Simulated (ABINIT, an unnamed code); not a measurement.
**Quasiparticle gap of Rb3Sb (Fm-3m) in ABINIT**

Aim: the G0W0 gap of Rb3Sb (Fm-3m) on LDA, step by step.

Main program and level: ABINIT 10.8.3; LDA and many-body steps on it, plane waves.

Most raw output is cut from this account.

## (1) Set-up

Symmetry: Fm-3m, No. 225, cubic system. The conventional cell has a = 8.863 Å, b = 8.863 Å, c = 8.863 Å, α = 90.00°, β = 90.00°, γ = 90.00°. Nearest to Rb lie 8 Rb at 3.84 Å. Nearest to Rb lie 4 Rb at 3.84 Å and 4 Sb at 3.84 Å. Nearest to Sb lie 8 Rb at 3.84 Å. Farther neighbours are not listed.

The cell and positions are those that the Materials Project relaxed with its own functionals (PBE, PBE+U or r2SCAN), kept fixed. Spin-orbit coupling is left out unless a step names it.

## (2) Ground state

This step: ABINIT 10.8.3; DFT, LDA, plane waves, norm-conserving pseudopotentials.

The ground-state density comes first.

run.abi

```
acell 3*1.0 Angstrom
rprim 
  0.000000000000 4.431586290100 4.431586290100
  4.431586290100 0.000000000000 4.431586290100
  4.431586290100 4.431586290100 0.000000000000
ntypat 2
znucl 37 51
natom 4
typat 1 1 1 2
xred 
  0.000000000000 0.000000000000 0.000000000000
  0.750000000000 0.750000000000 0.750000000000
  0.250000000000 0.250000000000 0.250000000000
  0.500000000000 0.500000000000 0.500000000000
pp_dirpath "pseudos"
pseudos "Rb.upf, Sb.upf"
ecut 40
ngkpt 4 4 4
nshiftk 1
shiftk 0 0 0
kptopt 1
chksymbreak 0
nband 31
occopt 1
tolvrs 1e-10
nstep 60
prtwf 0
optforces 0
optstress 0
indata_prefix "in"
outdata_prefix "out"
tmpdata_prefix "tmp"
```

Launch:

```console
$ OMP_NUM_THREADS=1 mpirun -n 4 abinit run.abi > log
```

Wall time 56 s (4 MPI ranks of Arm Neoverse V1, shared host); peak memory 0.64 GiB.

Numbers from this step:

| Quantity | Value |
| --- | --- |
| total energy | -9093.6860 eV |
| gap | 0.2743 eV |
| k of the valence top | 0.5, 0.5, 0 |
| k of the conduction bottom | 0, 0, 0 |
| least direct gap | 0.4400 eV |

The gap is indirect, with the least direct gap 0.17 eV higher.

## (3) Bands along the symmetry lines

The cheap functional maps the bands first; the places of the edges decide which points the dearer methods must see.

run.abi

```
acell 3*1.0 Angstrom
rprim 
  0.000000000000 4.431586290100 4.431586290100
  4.431586290100 0.000000000000 4.431586290100
  4.431586290100 4.431586290100 0.000000000000
ntypat 2
znucl 37 51
natom 4
typat 1 1 1 2
xred 
  0.000000000000 0.000000000000 0.000000000000
  0.750000000000 0.750000000000 0.750000000000
  0.250000000000 0.250000000000 0.250000000000
  0.500000000000 0.500000000000 0.500000000000
pp_dirpath "pseudos"
pseudos "Rb.upf, Sb.upf"
ecut 40
iscf -2
irdden 1
kptopt 0
nkpt 50
kpt 
  0.00000000 0.00000000 0.00000000
  0.06250000 0.00000000 0.06250000
  0.12500000 0.00000000 0.12500000
  0.18750000 0.00000000 0.18750000
  0.25000000 0.00000000 0.25000000
  0.31250000 0.00000000 0.31250000
  0.37500000 0.00000000 0.37500000
  0.43750000 0.00000000 0.43750000
  0.50000000 0.00000000 0.50000000
  0.51562500 0.03125000 0.51562500
  0.53125000 0.06250000 0.53125000
  0.54687500 0.09375000 0.54687500
  0.56250000 0.12500000 0.56250000
  0.57812500 0.15625000 0.57812500
  0.59375000 0.18750000 0.59375000
  0.60937500 0.21875000 0.60937500
  0.62500000 0.25000000 0.62500000
  0.37500000 0.37500000 0.75000000
  0.32812500 0.32812500 0.65625000
  0.28125000 0.28125000 0.56250000
  0.23437500 0.23437500 0.46875000
  0.18750000 0.18750000 0.37500000
  0.14062500 0.14062500 0.28125000
  0.09375000 0.09375000 0.18750000
  0.04687500 0.04687500 0.09375000
  0.00000000 0.00000000 0.00000000
  0.06250000 0.06250000 0.06250000
  0.12500000 0.12500000 0.12500000
  0.18750000 0.18750000 0.18750000
  0.25000000 0.25000000 0.25000000
  0.31250000 0.31250000 0.31250000
  0.37500000 0.37500000 0.37500000
  0.43750000 0.43750000 0.43750000
  0.50000000 0.50000000 0.50000000
  0.50000000 0.46875000 0.53125000
  0.50000000 0.43750000 0.56250000
  0.50000000 0.40625000 0.59375000
  0.50000000 0.37500000 0.62500000
  0.50000000 0.34375000 0.65625000
  0.50000000 0.31250000 0.68750000
  0.50000000 0.28125000 0.71875000
  0.50000000 0.25000000 0.75000000
  0.50000000 0.21875000 0.71875000
  0.50000000 0.18750000 0.68750000
  0.50000000 0.15625000 0.65625000
  0.50000000 0.12500000 0.62500000
  0.50000000 0.09375000 0.59375000
  0.50000000 0.06250000 0.56250000
  0.50000000 0.03125000 0.53125000
  0.50000000 0.00000000 0.50000000
istwfk *1
nband 32
nbdbuf 2
tolwfr 1e-08
nstep 40
prtwf 0
prtvol 0
indata_prefix "in"
outdata_prefix "out"
tmpdata_prefix "tmp"
```

Elapsed: 2.6 min, on 4 MPI ranks; peak memory 0.76 GiB.

Numbers from this step:

* gap: 0.2743 eV
* k of the valence top: 0.5, 0, 0.5
* k of the conduction bottom: 0, 0, 0
* least direct gap: 0.4400 eV

The gap is 0.274 eV, as in the run before at this level.

The electronic bands at the labelled points (eV, zero at the top of the highest filled band):

```csv
point,band 22,band 23,band 24,band 25,band 26,band 27,band 28,band 29
Γ,-7.32,-0.17,-0.17,-0.17,0.27,2.17,2.17,3.52
halfway,-7.20,-1.05,-0.08,-0.08,1.68,2.40,2.60,2.78
X,-7.12,-1.01,0.00,0.00,1.34,1.60,3.69,3.72
halfway,-7.12,-0.96,-0.16,-0.03,1.41,1.80,3.60,3.73
U,-7.12,-0.81,-0.48,-0.10,1.61,2.24,3.48,3.81
jump to K,-7.12,-0.81,-0.48,-0.10,1.61,2.24,3.48,3.81
halfway,-7.19,-0.97,-0.25,-0.19,1.91,2.67,2.83,2.96
Γ,-7.32,-0.17,-0.17,-0.17,0.27,2.17,2.17,3.52
halfway,-7.22,-0.92,-0.21,-0.21,1.65,2.65,2.65,3.05
L,-7.14,-1.13,-0.23,-0.23,2.31,2.85,3.34,3.34
halfway,-7.13,-0.92,-0.44,-0.18,2.05,2.59,3.15,3.39
W,-7.11,-0.62,-0.62,-0.19,1.58,2.77,2.77,3.67
halfway,-7.11,-0.91,-0.23,-0.10,1.47,1.98,3.48,3.73
X,-7.12,-1.01,0.00,0.00,1.34,1.60,3.69,3.72
```

## (4) Empty states on the mesh, 2×2×2 mesh, 120 bands

The sums over transitions need many empty states on a uniform mesh; this step solves for them.

run.abi

```
acell 3*1.0 Angstrom
rprim 
  0.000000000000 4.431586290100 4.431586290100
  4.431586290100 0.000000000000 4.431586290100
  4.431586290100 4.431586290100 0.000000000000
ntypat 2
znucl 37 51
natom 4
typat 1 1 1 2
xred 
  0.000000000000 0.000000000000 0.000000000000
  0.750000000000 0.750000000000 0.750000000000
  0.250000000000 0.250000000000 0.250000000000
  0.500000000000 0.500000000000 0.500000000000
pp_dirpath "pseudos"
pseudos "Rb.upf, Sb.upf"
ecut 40
ngkpt 2 2 2
nshiftk 1
shiftk 0 0 0
kptopt 1
chksymbreak 0
iscf -2
irdden 1
istwfk *1
nband 120
nbdbuf 10
tolwfr 1e-09
nstep 60
prtvol 0
indata_prefix "in"
outdata_prefix "out"
tmpdata_prefix "tmp"
```

It took 66 s on 4 MPI ranks; peak memory 0.53 GiB.

This step gave:

- gap: 0.2743 eV
- k of the valence top: 0.5, 0.5, 0
- k of the conduction bottom: 0, 0, 0
- least direct gap: 0.4400 eV
- k points computed: 3
- lowest point of the top converged band, above the valence top: 30.15 eV

On this mesh the gap is 0.274 eV.

## (5) Screening, 2×2×2 mesh, 110 bands, screening to 98 eV

The RPA dielectric matrix is built and inverted for each q.

This step: RPA screening on LDA, plane waves, norm-conserving pseudopotentials.

Changes to run.abi since step 4:

```diff
@@ -22,10 +22,11 @@
 chksymbreak 0
-iscf -2
-irdden 1
 istwfk *1
-nband 120
-nbdbuf 10
-tolwfr 1e-09
-nstep 60
-prtvol 0
+occopt 1
+irdwfk 1
+optdriver 3
+nband 110
+ecuteps 3.6
+inclvkb 2
+awtr 1
+symchi 1
 indata_prefix "in"
```

Run time: 28 s. Hardware: 4 MPI ranks; peak memory 1.6 GiB; 1.8 min of CPU time.

This step gave:

| Property | Result |
| --- | --- |
| ε∞ with local fields, on this mesh, along the program's q direction | 113.9 |
| the same without local fields | 135.9 |
| plasma frequency | 19.90 eV |
| plane waves in the screening matrix | 387 |

Local fields lower ε∞ by 16 %. The value itself is an artefact of the mesh, where one narrow direct gap carries too much weight.

## (6) Self-energy, 2×2×2 mesh, 110 bands, screening to 98 eV

The self-energy is evaluated for the states that the input lists, and the levels follow from it, in one-shot runs by the linearised quasiparticle equation.

This step: G0W0 on LDA, plane waves, norm-conserving pseudopotentials.

Changes to run.abi since step 5:

```diff
@@ -25,8 +25,17 @@
 irdwfk 1
-optdriver 3
+optdriver 4
 nband 110
+gwcalctyp 0
+ecutsigx 40
+symsigma 1
+nkptgw 2
+kptgw 
+  0.5000000000 0.5000000000 0.0000000000
+  0.0000000000 0.0000000000 0.0000000000
+bdgw 
+  24 27
+  23 28
 ecuteps 3.6
-inclvkb 2
-awtr 1
-symchi 1
+irdscr 1
+ppmodel 1
 indata_prefix "in"
```

It took 13 s on 4 MPI ranks; peak memory 1.4 GiB; 53 s of CPU time.

This step gave:

```yaml
g0w0_gap_on_the_points_computed: 0.8620 eV
starting_gap_on_the_mesh: 0.2743 eV
k_of_the_valence_top: 0.5, 0.5, 0
k_of_the_conduction_bottom: 0, 0, 0
z_at_the_valence_top: 0.769
z_at_the_conduction_bottom: 0.795
least_direct_g0w0_gap_on_the_computed_points: 1.016 eV
```

The gap on the mesh goes from 0.27 eV to 0.86 eV, a correction of +0.59 eV.

Limits: finite bands, cutoff and mesh; model gap, bands may invert with spin-orbit coupling; no spin-orbit coupling; coarse k mesh. v1 is the top filled band, c1 the lowest empty one. The levels before and after the correction (eV, zero at the valence-band top of each column):

```csv
,conduction bottom,valence top
Kohn-Sham,0.27,0.00
G0W0,0.86,0.00
```

```csv
,level,energy (eV)
Kohn-Sham,(0.5 0.5 0) v2-v1,0.000
Kohn-Sham,(0.5 0.5 0) c1,1.338
Kohn-Sham,(0.5 0.5 0) c2,1.598
Kohn-Sham,Γ v3-v1,-0.166
Kohn-Sham,Γ c1,0.274
Kohn-Sham,Γ c2-c3,2.170
G0W0,(0.5 0.5 0) v2-v1,0.000
G0W0,(0.5 0.5 0) c1,1.817
G0W0,(0.5 0.5 0) c2,2.129
G0W0,Γ v3-v1,-0.154
G0W0,Γ c1,0.862
G0W0,Γ c2-c3,2.752
```

## (7) Where the time went

Times are wall times on 4 MPI ranks of Arm Neoverse V1, shared host, good to a factor of about two.

```csv
step,time,share,memory (GiB)
ground state,56 s,17 %,0.64
bands along the symmetry lines,2.6 min,49 %,0.76
empty states on the mesh,66 s,21 %,0.53
screening,28 s,9 %,1.6
self-energy,13 s,4 %,1.4
```

## (8) Summary of results

```yaml
lda_gap: 0.27 eV, indirect
g0w0_gap_on_the_mesh: 0.86 eV
gw_settings: 2×2×2 mesh, 110 bands, screening to 98 eV, Godby-Needs plasmon pole
known_limits: not at the basis limit; screening runs away on this mesh; no spin-orbit coupling; coarse k mesh
```

What this shows: G0W0 moves the gap on the mesh from 0.27 eV to 0.86 eV (+0.59 eV), with Z of 0.77 and 0.80 at the edges. Local fields lower the RPA ε∞ on this mesh from 135.89 to 113.94; a Γ-centred mesh this coarse tends to raise both, most where the direct gap is narrow, while a short band sum lowers them. Only 2 of the mesh's irreducible points were corrected, so a valley elsewhere could overtake. The dearest step here is «bands along the symmetry lines». Bands and cutoff are finite, so the gap is not at the basis limit. The miss can reach some tenths of an eV and take either sign; the mesh is an error of its own. In the G0W0 run levels were corrected at 2 k points alone, so a gap called «on the mesh» is the least over those, and an edge elsewhere would be missed. The 2×2×2 mesh is coarse for this cell, which bears on the long-range parts of exchange and screening. On this mesh the RPA ε∞ passes 90, more than nearly any semiconductor shows; a coarse mesh does this where one point with a narrow direct gap carries much weight. The screening is then too strong, and the G0W0 gap should not be taken as the material's. The many-body steps are scalar-relativistic: spin-orbit coupling is not in them.

[Paths, hosts, dates, memory and timing lines, banners, echoed tables and standing remarks are left out of the program output.]

[Logs are printed without paths, hosts, clocks, repeated set-up lines and the standing remarks that a program may print on its own settings, such as how far it seeks lower states.]

[Runs of the session that timed out or met a known fault of the program may be left out.]

[Hosts, paths, dates, database ids (printed as entryN), source tags and the programs' standing remarks are cut or masked in the printed files.]

[G0W0 gaps are taken among the corrected bands and points alone; a level outside them can change the order at an edge.]

[Where the unnamed code stands beside ABINIT at settings called matched, ABINIT's density can come from a denser mesh and the files from another edition; pairs whose starting gaps differed by over 0.03 eV were left out, so agreement reads better than it is.]
